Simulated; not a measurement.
## BP (F-43m): mode 4 T2 against volume, fitted and tested on a withheld row

System: BP (F-43m), 1 B and 1 P in the cell. From the study “BP (F-43m): zone-centre modes under pressure”.

Method: DFT PBE, scalar-relativistic, plane waves, PAW; PAW set soft_1. Settings shared by all rows: cutoff 420 eV. These are harmonic frequencies at zero temperature: anharmonic shifts, linewidths and thermal expansion are left out. Only the zone centre was solved, so an instability at another wavevector cannot show here.

Without the LO-TO term; each mode is tracked from rest by its pattern, and modes that stay within 0.3 cm⁻¹ of each other stand once; shape and atoms are relaxed in each cell where symmetry leaves them free.

The table, with one value held back:

| volume (Å³/atom) | mode 4 T2 (cm⁻¹) |
| --- | --- |
| 10.585 | ? |
| 10.82 | 868.7 |
| 11.055 | 850.5 |
| 11.29 | 832.9 |
| 11.525 | 816.0 |
| 11.643 | 807.7 |
| 11.761 | 799.6 |
| 11.996 | 783.8 |
| 12.231 | 768.5 |
| 12.466 | 753.7 |

Choose a law, fit it, and give the withheld mode 4 T2 (volume = 10.585 Å³/atom).

**Law.** A mode obeys ln ω = const − γ ln V where its Grüneisen parameter γ is constant; over this range γ drifts, so a cubic in u = ln(V/11.643) is fitted. In symbols, ln ω = c0 + c1 u + c2 u² + c3 u³, with mode 4 T2 in cm⁻¹.

**Fit.** Least squares on 9 rows gives c0 = 6.69421, c1 = -1.0017, c2 = -0.14753 and c3 = -0.39126.

| volume (Å³/atom) | ln ω | computed | fit | computed − fit |
| --- | --- | --- | --- | --- |
| 10.82 | 6.7670 | 868.7 | 868.71 | -0.01 |
| 11.055 | 6.7458 | 850.5 | 850.46 | 0.04 |
| 11.29 | 6.7249 | 832.9 | 832.91 | -0.01 |
| 11.525 | 6.7044 | 816.0 | 815.99 | 0.01 |
| 11.643 | 6.6942 | 807.7 | 807.72 | -0.02 |
| 11.761 | 6.6841 | 799.6 | 799.59 | 0.01 |
| 11.996 | 6.6642 | 783.8 | 783.80 | 0.00 |
| 12.231 | 6.6444 | 768.5 | 768.51 | -0.01 |
| 12.466 | 6.6250 | 753.7 | 753.69 | 0.01 |

At u = 0 the slope gives γ = −c1 = 1, and γ changes by −2 c2 = 0.295 per unit of ln V.

**Prediction.** At volume = 10.585 Å³/atom, the fit gives ln ω = 6.7886, so the law predicts 887.70 cm⁻¹. The computed value is 887.7 cm⁻¹, within one unit of its last digit of the prediction. The row lies beyond the fitted rows, so this is an extrapolation.

Measured cost of this study's runs, whether or not they are used above (PBE, BP, 2 atoms, cutoff 420 eV), all on 4 threads of AMD EPYC 7B13 (Zen 3), shared host:

| run | k-mesh | runs | wall time |
| --- | --- | --- | --- |
| cell relaxation | 10×10×10 | 1 | 1.5 s |
| cell relaxation | 12×12×12 | 1 | 1.1 s |
| DFPT phonons and Raman tensors | 12×12×12 | 1 | 25 s |
| SCF | 12×12×12 | 9 | 0.49 to 0.55 s each |
| DFPT phonons | 12×12×12 | 9 | 8.4 to 9 s each |

[Hosts, paths, dates, database ids (printed as entryN), source tags and the programs' standing remarks are cut or masked in the printed files.]
